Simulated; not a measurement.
## Moving the knobs of a GW run on As2O3 (layers cut from the bulk crystal)

Aim: change settings of a G0W0 run on As2O3 (layers cut from the bulk crystal) and see what moves.

Program: an electronic-structure code. Level of theory: G0W0 on PBE, plane waves, PAW; PAW set soft_1. Results are calculated unless marked as measured.

In doubt: GW ran without a cut-off Coulomb interaction for the vacuum (step 4), so the values of those runs are not to be relied on.

**1. Starting point**

The cell holds 10 atoms: 4 As and 6 O. Its edges and angles: a = 8.198 Å, b = 4.633 Å, c = 27.500 Å, α = 90.0°, β = 90.0°, γ = 90.0°. It derives from As2O3. Vacuum lies along c.

The structure was relaxed with PBE-D3(BJ). The runs that relaxed it are not among those shown. The Coulomb interaction is cut off across the vacuum.

**2. The base run: 2×2×1 mesh, 332 empty bands, screening to 27 eV, PAW set soft_1 files**

Now the one-shot GW correction: screening in the RPA, then the self-energy of the levels asked for. This step takes PAW set soft_1 files.

Contents of input.yaml:

```yaml
crystal:
  lattice:
    - [8.1980617427, 0.0, 0.0]
    - [0.0, 4.6331604154, 0.0]
    - [0.0, 0.0, 27.5]
  atoms:
    - { symbol: As, position: [0.9488585747, 0.2116722287, 0.4605879361] }
    - { symbol: O, position: [0.1648331314, 0.1516713201, 0.4609818507] }
    - { symbol: O, position: [0.8767442571, 0.8543001916, 0.4772318973] }
    - { symbol: As, position: [0.5269212276, 0.6654446522, 0.4830646808] }
    - { symbol: O, position: [0.4713714786, 0.0441316074, 0.4865871323] }
    - { symbol: O, position: [0.3421023774, 0.5441316074, 0.5134128677] }
    - { symbol: As, position: [0.2865526284, 0.1654446522, 0.5169353192] }
    - { symbol: O, position: [0.9367295989, 0.3543001916, 0.5227681027] }
    - { symbol: O, position: [0.6486407246, 0.6516713201, 0.5390181493] }
    - { symbol: As, position: [0.8646152813, 0.7116722287, 0.5394120639] }
  periodic: [true, true, false]
kpoints:
  mp_grid: { grid: [2, 2, 1] }
hamiltonian:
  xc: pbe
  pseudopotentials: { kind: paw, paw: { folder: soft_1 } }
scf:
  occupations: { method: fixed }
gw:
  n_empty_bands: 332
  ecut_chi: 27.0
  qp_bands: [v3, c3]
  qp_kpoints: band_edges
  screening: { model: contour_deformation }
```

Command:

```sh
> dft run input.yaml --threads 4 --pin off --max-ram 17510MiB --backend cpu --events-out ev --progress --plain --runs-dir out
```

Numbers of over 12 decimals in the logs are rounded to 6 here.

The program printed:

```text
Engine: dft, aarch64-unknown-linux-gnu
Pseudopotentials: kind: paw
Pseudopotential: As, paw, valence charge 15, recommended cutoff 420 eV (normal), soft_1/As.paw
Pseudopotential: O, paw, valence charge 6, recommended cutoff 420 eV (normal), soft_1/O.paw
Functional definition: PBE
  parameter kappa = 0.804
  parameter beta = 0.066725
  exchange = pbe_x(kappa = kappa, mu = beta*pi^2/3)
  correlation = pbe_c(beta = beta)
Crystal: 10 atoms, lattice volume = 1044.531 Å³
Basis set: ecut = 420 eV, 20439 PW (Γ)
Bands: 58, of which v1, the nominal top of the filled ones, is band 48 counted from 1 (47 counted from 0)
Symmetry: 2 space group operations
Space group: P21 (ITA 4), of the structure as read, at distance tolerance 1.0e-4 Å
k-points: 4
Non-local potential: As, projectors of the file, l = 0: 2, l = 1: 2, l = 2: 3, l = 3: 1
Non-local potential: O, projectors of the file, l = 0: 2, l = 1: 2, l = 2: 1
PAW form: soft (Blöchl's): semilocal exchange-correlation on the pseudo side does not see the compensation charge
PAW one-centre angular grid: As, 590 points (default); XC on 64 Gauss nodes
PAW one-centre angular grid: O, 110 points (default); XC on 64 Gauss nodes
Initial density: superposition of atomic densities (neutral atoms: chi_scale 0, normalization atom)
Initial wavefunctions: pseudopotential atomic-orbital guess
Functional: x = pbe(κ = 0.804, μ = 0.219515), c = pbe(β = 0.066725)
SCF iter   1: F=—  HF=-22835.693856 eV  |F-HF|=—  |Δ(HF+E_count)|=         —  Δρ=5.78e-2  dr2=3.50e1  ethr=3.10e-3  ⟨swp⟩=6.5  Hψ=870  notcnv=0  defer=28
preconditioner: auto → Resta (q_TF=auto, 1.833 Å⁻¹)  ε∞=1.5  [insulator: Δε(μ)=5.175 eV  Ē_g=10.801 eV  n_scr=122 (ndim 8)  ℏωp=7.6 eV  f_vac=0.803  ε∞_Penn≈1.5  vacuum switching on, ρ_ref=8.5e-3 e/Å³]
SCF iter   2: F=—  HF=-22828.660364 eV  |F-HF|=—  |Δ(HF+E_count)|=    7.03e0  Δρ=3.85e-2  dr2=9.63e0  ethr=3.10e-3  ⟨swp⟩=4.0  Hψ=517  notcnv=0  defer=30
SCF iter   3: F=—  HF=-22826.415802 eV  |F-HF|=—  |Δ(HF+E_count)|=    2.24e0  Δρ=9.13e-3  dr2=5.00e-1  ethr=3.10e-3  ⟨swp⟩=3.2  Hψ=422  notcnv=0  defer=32
SCF iter   4: F=—  HF=-22826.375777 eV  |F-HF|=—  |Δ(HF+E_count)|=   4.00e-2  Δρ=4.22e-3  dr2=1.84e-1  ethr=5.21e-4  ⟨swp⟩=3.0  Hψ=396  notcnv=0  defer=31
SCF iter   5: F=—  HF=-22826.341762 eV  |F-HF|=—  |Δ(HF+E_count)|=   3.40e-2  Δρ=1.55e-3  dr2=2.31e-2  ethr=1.91e-4  ⟨swp⟩=3.0  Hψ=363  notcnv=0  defer=32
SCF iter   6: F=—  HF=-22826.336784 eV  |F-HF|=—  |Δ(HF+E_count)|=   4.98e-3  Δρ=3.50e-4  dr2=7.20e-4  ethr=2.41e-5  ⟨swp⟩=3.0  Hψ=355  notcnv=0  defer=32
SCF iter   7: F=—  HF=-22826.337041 eV  |F-HF|=—  |Δ(HF+E_count)|=   2.57e-4  Δρ=2.80e-4  dr2=7.20e-4  ethr=7.50e-7  ⟨swp⟩=3.0  Hψ=409  notcnv=0  defer=32
[...]
SCF 1 converged in 10 iterations: F = -22826.336935 eV  dr2 = 6.75e-8
[...]
NSCF: frozen V_eff on 4 k-points
G₀W₀ screening: q 1/4
[... further progress lines ...]
SCF converged after 10 iterations
Free energy (F): -22826.336935 eV
Harris-Foulkes:  -22826.336935 eV  (|F-HF|=2.20e-9)
Internal energy: -22826.336935 eV  (E = F + TS)
E sigma→0 (E₀):  -22826.336935 eV
Fermi energy:    -6.197691 eV
--- Per-component energies (eV) ---
  E_band       = -2407.410496
  E_kinetic    = 1391.460851
  E_local      = -140119.580715  (includes V_loc(G=0)·N_el)
  E_nonlocal   = -1250.045527
  E_hartree    = 69560.658590
  E_xc         = -705.264372
  E_vxc        = -834.917573  (∫ρ·V_xc dr)
  E_paw        = -9033.859719  (= ΣΔE_a)
  E_vpaw       = -715.670957  (= ΣTr[D̂ρ^β])
  E_aug_tail   = 0.004535  (compensation charges beyond the density's cutoff)
  E_ewald      = 57330.289422
  E_smearing   = -0.000000  (= −TS)
  E_closure    = 0.000000  (closes the sum)
  Σ components = -22826.336935   (vs F -22826.336935, Δ=0.00e0)
--- Band table (eV) ---
  k-point 0: bands = [... 44 lower, -7.4288, -7.0389, -6.9045, -6.1977, -2.1140, -1.8121 (-1.8121°), -1.6302 (-1.6302°), -1.1114 (-1.1114°), ... 6 higher]
  k-point 1: bands = [... 44 lower, -7.5017, -7.5017, -6.7928, -6.7928, -1.7981, -1.7981, -1.5579, -1.5579, ... 6 higher]
  k-point 2: bands = [... 44 lower, -7.5060, -7.3400, -6.6940, -6.2549, -2.2211, -2.1956, -1.2898 (-1.2898°), -1.2728 (-1.2728°), ... 6 higher]
  k-point 3: bands = [... 44 lower, -7.3257, -7.3257, -6.7950, -6.7950, -2.0023, -2.0023, -1.6405, -1.6405, ... 6 higher]
  ° read free of the cell's end (the report's vacuum.weakly_bound_levels)
--- G₀W₀: contour deformation, 5 samples at zero and on the imaginary axis and 1 off it, 4 q-points, 332 empty bands' worth ---
  eigenvalues of the whole cell's RPA ε∞ on this k-mesh (on a slab, of 1 + 4πα/V) = 1.1102, 1.4511, 1.4539; static W/v taken at q = 0 is 0.790898
  gw.qp_kpoints: band_edges: 4 of 4 stored k-points solved, in 1 pass; an edge of the gap read off the rows below is read off those points alone
    ik  band        ε_KS         Σx   Σc(E_QP)       V_xc       Z   E_QP_lin       E_QP  E_QP is
     0    46     -7.0389   -24.5860     3.7596   -19.5560  0.7791    -8.3407    -8.3094  root
     0    47     -6.9045   -22.1706     2.7730   -18.3190  0.7963    -8.0028    -7.9832  root
     0    48     -6.1977   -22.4584     2.6616   -18.7553  0.8003    -7.2558    -7.2391  root
     0    49     -2.1140    -8.5739    -2.5586   -12.9042  0.8318    -0.2927    -0.3424  root
     0    50     -1.8121    -8.9917    -2.7338   -13.5255  0.8285     0.0399    -0.0121  root
     0    51     -1.6302    -9.4483    -2.9851   -14.3960  0.8202     0.4007     0.3325  root
     1    46     -7.5017   -25.1980     4.1485   -19.7160  0.7703    -8.8732    -8.8352  root
     1    47     -6.7928   -22.6333     2.9693   -18.5434  0.7928    -7.9349    -7.9133  root
[...]
3    48     -6.7950   -22.8024     3.0445   -18.6186  0.7922    -7.9568    -7.9343  root
     3    49     -2.0023    -9.1243    -2.7502   -13.5898  0.8269    -0.2416    -0.2870  root
     3    50     -2.0023    -9.1243    -2.7502   -13.5898  0.8269    -0.2416    -0.2870  root
     3    51     -1.6405    -9.4434    -2.6819   -13.9091  0.8246     0.1965     0.1433  root
```

Elapsed: 83 s, on 4 threads of Arm Neoverse V1, shared host; peak memory 4.5 GiB.

Reading the cycles: dr2 is the Hartree energy of the density residual (eV), the measure of convergence; HF is the Harris–Foulkes estimate of the energy, which meets the free energy F at convergence.

Numbers from this step:

* bands summed: 380
* plane waves in the screening matrix: 307
* q-points in the mesh: 4
* G0W0 gap on the mesh: 6.804 eV
* k of the valence top: 0, 0, 0
* k of the conduction bottom: -0.5, 0, 0
* starting gap on the mesh: 3.977 eV
* Z at the valence top: 0.8003
* Z at the conduction bottom: 0.8303
* least direct G0W0 gap on the computed points: 6.853 eV

The gap on the mesh goes from 3.98 eV to 6.80 eV, a correction of +2.83 eV, though a band edge has moved to another state.

**3. Variant: taller cell**

The cell differs from the one that the last finished run ended in (c 27.500 → 39.500 Å).

Contents of input.yaml:

```yaml
crystal:
  lattice:
    - [8.1980617427, 0.0, 0.0]
    - [0.0, 4.6331604154, 0.0]
    - [0.0, 0.0, 39.5]
  atoms:
    - { symbol: As, position: [0.9488585747, 0.2116722287, 0.4725612213] }
    - { symbol: O, position: [0.1648331314, 0.1516713201, 0.4728354657] }
    - { symbol: O, position: [0.8767442571, 0.8543001916, 0.4841487893] }
    - { symbol: As, position: [0.5269212276, 0.6654446522, 0.4882095879] }
    - { symbol: O, position: [0.4713714786, 0.0441316074, 0.4906619276] }
    - { symbol: O, position: [0.3421023774, 0.5441316074, 0.5093380724] }
    - { symbol: As, position: [0.2865526284, 0.1654446522, 0.5117904121] }
    - { symbol: O, position: [0.9367295989, 0.3543001916, 0.5158512107] }
    - { symbol: O, position: [0.6486407246, 0.6516713201, 0.5271645343] }
    - { symbol: As, position: [0.8646152813, 0.7116722287, 0.5274387787] }
  periodic: [true, true, false]
kpoints:
  mp_grid: { grid: [2, 2, 1] }
hamiltonian:
  xc: pbe
  pseudopotentials: { kind: paw, paw: { folder: soft_1 } }
scf:
  occupations: { method: fixed }
gw:
  n_empty_bands: 477
  ecut_chi: 27.0
  qp_bands: [v3, c3]
  qp_kpoints: band_edges
  screening: { model: contour_deformation }
```

The program printed:

```text
[...]
Crystal: 10 atoms, lattice volume = 1500.326 Å³
Basis set: ecut = 420 eV, 29353 PW (Γ)
Bands: 58, of which v1, the nominal top of the filled ones, is band 48 counted from 1 (47 counted from 0)
Symmetry: 2 space group operations
[...]
k-points: 4
[...]
SCF iter   1: F=—  HF=-22835.694214 eV  |F-HF|=—  |Δ(HF+E_count)|=         —  Δρ=4.82e-2  dr2=3.51e1  ethr=3.10e-3  ⟨swp⟩=5.8  Hψ=825  notcnv=0  defer=28
[...]
SCF iter  10: F=-22826.337088 eV  HF=-22826.337088 eV  |F-HF|=9.59e-9  |Δ(HF+E_count)|=   1.21e-7  Δρ=2.18e-6  dr2=4.57e-8  ethr=1.04e-10  ⟨swp⟩=18.2  Hψ=1287  notcnv=0
SCF 1 converged in 10 iterations: F = -22826.337088 eV  dr2 = 4.57e-8
[...]
NSCF: frozen V_eff on 4 k-points
G₀W₀ screening: q 1/4
[... further progress lines ...]
SCF converged after 10 iterations
Free energy (F): -22826.337088 eV
[...]
Internal energy: -22826.337088 eV  (E = F + TS)
E sigma→0 (E₀):  -22826.337088 eV
Fermi energy:    -6.197715 eV
[...]
--- Band table (eV) ---
  k-point 0: bands = [... 44 lower, -7.4288, -7.0389, -6.9046, -6.1977, -2.1140, -1.8121 (-1.8121°), -1.6302 (-1.6302°), -1.1114 (-1.1114°), ... 6 higher]
  k-point 1: bands = [... 44 lower, -7.5017, -7.5017, -6.7928, -6.7928, -1.7981, -1.7981, -1.5579, -1.5579, ... 6 higher]
  k-point 2: bands = [... 44 lower, -7.5061, -7.3400, -6.6940, -6.2549, -2.2211, -2.1956, -1.2898 (-1.2898°), -1.2729 (-1.2729°), ... 6 higher]
  k-point 3: bands = [... 44 lower, -7.3257, -7.3257, -6.7950, -6.7950, -2.0023, -2.0023, -1.6405, -1.6405, ... 6 higher]
  ° read free of the cell's end (the report's vacuum.weakly_bound_levels)
[...]
bands read: the sum over 525 bands ends inside a degenerate multiplet in 2 slots, whose members it reads at an even weight; the widest, k=1: bands 525 to 526 (counted from 1) at 1/2 each
[...]
0    46     -7.0389   -24.5861     3.7564   -19.5560  0.7792    -8.3441    -8.3126  root
     0    47     -6.9046   -22.1707     2.7710   -18.3190  0.7964    -8.0049    -7.9852  root
     0    48     -6.1977   -22.4584     2.6588   -18.7553  0.8004    -7.2587    -7.2419  root
     0    49     -2.1140    -8.5738    -2.5610   -12.9040  0.8318    -0.2953    -0.3448  root
     0    50     -1.8121    -8.9916    -2.7385   -13.5254  0.8285     0.0350    -0.0168  root
     0    51     -1.6302    -9.4483    -2.9884   -14.3960  0.8203     0.3971     0.3291  root
     1    46     -7.5017   -25.1980     4.1456   -19.7160  0.7704    -8.8763    -8.8381  root
     1    47     -6.7928   -22.6333     2.9664   -18.5434  0.7929    -7.9379    -7.9162  root
[...]
3    48     -6.7950   -22.8023     3.0417   -18.6185  0.7923    -7.9597    -7.9371  root
     3    49     -2.0023    -9.1243    -2.7542   -13.5898  0.8269    -0.2458    -0.2910  root
     3    50     -2.0023    -9.1243    -2.7542   -13.5898  0.8269    -0.2458    -0.2910  root
     3    51     -1.6405    -9.4435    -2.6853   -13.9092  0.8246     0.1929     0.1399  root
```

It took 3.3 min on 4 threads; peak memory 8.7 GiB.

The G0W0 gap on the mesh is 6.803 eV.

Against the base:

| setting | base | variant |
| --- | --- | --- |
| empty bands | 332 | 477 |
| cell height (Å) | 27.5 | 39.5 |

| quantity | variant | base |
| --- | --- | --- |
| starting gap on the mesh | 3.977 | 3.977 |
| G0W0 gap on the mesh | 6.803 | 6.804 |
| least direct G0W0 gap on the computed points | 6.851 | 6.853 |
| Z at the valence top | 0.800 | 0.800 |
| Z at the conduction bottom | 0.830 | 0.830 |

**4. Variant: repeated sheets, Coulomb interaction not cut**

The cell differs from the one that the last finished run ended in (c 39.500 → 14.200 Å).

Contents of input.yaml:

```yaml
crystal:
  lattice:
    - [8.1980617427, 0.0, 0.0]
    - [0.0, 4.6331604154, 0.0]
    - [0.0, 0.0, 14.2]
  atoms:
    - { symbol: As, position: [0.9488585747, 0.2116722287, 0.4236738198] }
    - { symbol: O, position: [0.1648331314, 0.1516713201, 0.4244366826] }
    - { symbol: O, position: [0.8767442571, 0.8543001916, 0.4559068434] }
    - { symbol: As, position: [0.5269212276, 0.6654446522, 0.4672027268] }
    - { symbol: O, position: [0.4713714786, 0.0441316074, 0.474024376] }
    - { symbol: O, position: [0.3421023774, 0.5441316074, 0.525975624] }
    - { symbol: As, position: [0.2865526284, 0.1654446522, 0.5327972732] }
    - { symbol: O, position: [0.9367295989, 0.3543001916, 0.5440931566] }
    - { symbol: O, position: [0.6486407246, 0.6516713201, 0.5755633174] }
    - { symbol: As, position: [0.8646152813, 0.7116722287, 0.5763261802] }
  periodic: [true, true, true]
kpoints:
  mp_grid: { grid: [2, 2, 1] }
hamiltonian:
  xc: pbe
  pseudopotentials: { kind: paw, paw: { folder: soft_1 } }
scf:
  occupations: { method: fixed }
gw:
  n_empty_bands: 171
  ecut_chi: 27.0
  qp_bands: [v3, c3]
  qp_kpoints: band_edges
  screening: { model: contour_deformation }
```

The program printed:

```text
[...]
Crystal: 10 atoms, lattice volume = 539.358 Å³
Basis set: ecut = 420 eV, 10559 PW (Γ)
Bands: 58, of which v1, the nominal top of the filled ones, is band 48 counted from 1 (47 counted from 0)
Symmetry: 2 space group operations
[...]
k-points: 4
[...]
SCF iter   1: F=—  HF=-22835.693203 eV  |F-HF|=—  |Δ(HF+E_count)|=         —  Δρ=8.04e-2  dr2=3.51e1  ethr=3.10e-3  ⟨swp⟩=5.0  Hψ=776  notcnv=0  defer=31
[...]
SCF iter  10: F=-22826.336553 eV  HF=-22826.336553 eV  |F-HF|=4.29e-8  |Δ(HF+E_count)|=   1.26e-6  Δρ=3.85e-6  dr2=4.91e-8  ethr=1.04e-10  ⟨swp⟩=11.2  Hψ=980  notcnv=0
SCF 1 converged in 10 iterations: F = -22826.336553 eV  dr2 = 4.91e-8
[...]
G₀W₀ screening: q 1/4
[... further progress lines ...]
[...]
SCF converged after 10 iterations
Free energy (F): -22826.336553 eV
[...]
Internal energy: -22826.336553 eV  (E = F + TS)
E sigma→0 (E₀):  -22826.336553 eV
Fermi energy:    -2.927519 eV
[...]
--- Band table (eV) ---
  k-point 0: bands = [... 44 lower, -4.1586, -3.7687, -3.6344, -2.9275, 1.1582, 1.4580, 1.6401, 2.1537, ... 6 higher]
  k-point 1: bands = [... 44 lower, -4.2315, -4.2315, -3.5226, -3.5226, 1.4722, 1.4722, 1.7125, 1.7125, ... 6 higher]
  k-point 2: bands = [... 44 lower, -4.2358, -4.0698, -3.4239, -2.9846, 1.0498, 1.0749, 1.9806, 1.9970, ... 6 higher]
  k-point 3: bands = [... 44 lower, -4.0555, -4.0555, -3.5248, -3.5248, 1.2680, 1.2680, 1.6297, 1.6297, ... 6 higher]
[...]
0    46     -3.7687   -24.6128     3.8505   -19.5560  0.7753    -5.0036    -4.9750  root
     0    47     -3.6344   -22.2246     2.8862   -18.3190  0.7922    -4.6716    -4.6537  root
     0    48     -2.9275   -22.5134     2.7757   -18.7554  0.7962    -3.9249    -3.9098  root
     0    49      1.1582    -8.5529    -2.6506   -12.9528  0.8263     2.9576     2.9075  root
     0    50      1.4580    -8.9564    -2.8015   -13.5244  0.8238     3.2760     3.2245  root
     0    51      1.6401    -9.4337    -3.0351   -14.3962  0.8160     3.6346     3.5675  root
     1    46     -4.2315   -25.2202     4.2351   -19.7163  0.7666    -5.5351    -5.5004  root
     1    47     -3.5226   -22.6789     3.0778   -18.5435  0.7888    -4.5997    -4.5801  root
[...]
3    48     -3.5248   -22.8439     3.1503   -18.6186  0.7882    -4.6201    -4.5998  root
     3    49      1.2680    -9.1099    -2.8082   -13.5903  0.8225     2.9844     2.9402  root
     3    50      1.2680    -9.1099    -2.8082   -13.5903  0.8225     2.9844     2.9402  root
     3    51      1.6297    -9.4092    -2.7518   -13.9123  0.8199     3.4337     3.3810  root
```

The job ended after 23 s (4 threads; peak memory 1.6 GiB; 89 s of CPU time).

Against the base:

| setting | base | variant |
| --- | --- | --- |
| empty bands | 332 | 171 |
| cell height (Å) | 27.5 | 14.2 |
| Coulomb cut-off | across the vacuum | none |

| quantity | variant | base |
| --- | --- | --- |
| starting gap on the mesh | 3.977 | 3.977 |
| G0W0 gap on the mesh | 6.708 | 6.804 |
| least direct G0W0 gap on the computed points | 6.750 | 6.853 |
| Z at the valence top | 0.796 | 0.800 |
| Z at the conduction bottom | 0.826 | 0.830 |

**5. Results**

| Property | Result |
| --- | --- |
| base | 6.80 eV, 83 s |
| taller cell | 6.80 eV, 3.3 min |
| repeated sheets, Coulomb interaction not cut | 6.71 eV, 23 s |

Taller cell: the gap moves by −0.002 eV and the time by a factor of 2.4. The variant differs from the base in empty bands and cell height together, so the change can't be laid to one of them. Repeated sheets, Coulomb interaction not cut: the gap moves by −0.10 eV and the time by a factor of 0.28; such settings are too crude to quote. The variant differs from the base in empty bands, cell height and Coulomb cut-off together, so the change can't be laid to one of them. All runs here use a coarse mesh and modest cutoffs; they test settings and are not final values. Mesh or cutoff lie under what a gap needs, so these runs test behaviour and cost; their gaps are not to be quoted. The mesh in the plane is coarse for a sheet; gap and any exciton binding can still move on denser ones. The many-body steps are scalar-relativistic: spin-orbit coupling is not in them.

[Paths, hosts, dates, memory and timing lines, banners, echoed tables and standing remarks are left out of the program output.]

[Logs are printed without paths, hosts, clocks, repeated set-up lines and the standing remarks that a program may print on its own settings, such as how far it seeks lower states.]

[Runs of the session that timed out or met a known fault of the program may be left out.]

[Cells called generated may have been cut or substituted from an entry of the Crystallography Open Database or the Materials Project.]

[Hosts, paths, dates, database ids (printed as entryN), source tags and the programs' standing remarks are cut or masked in the printed files.]
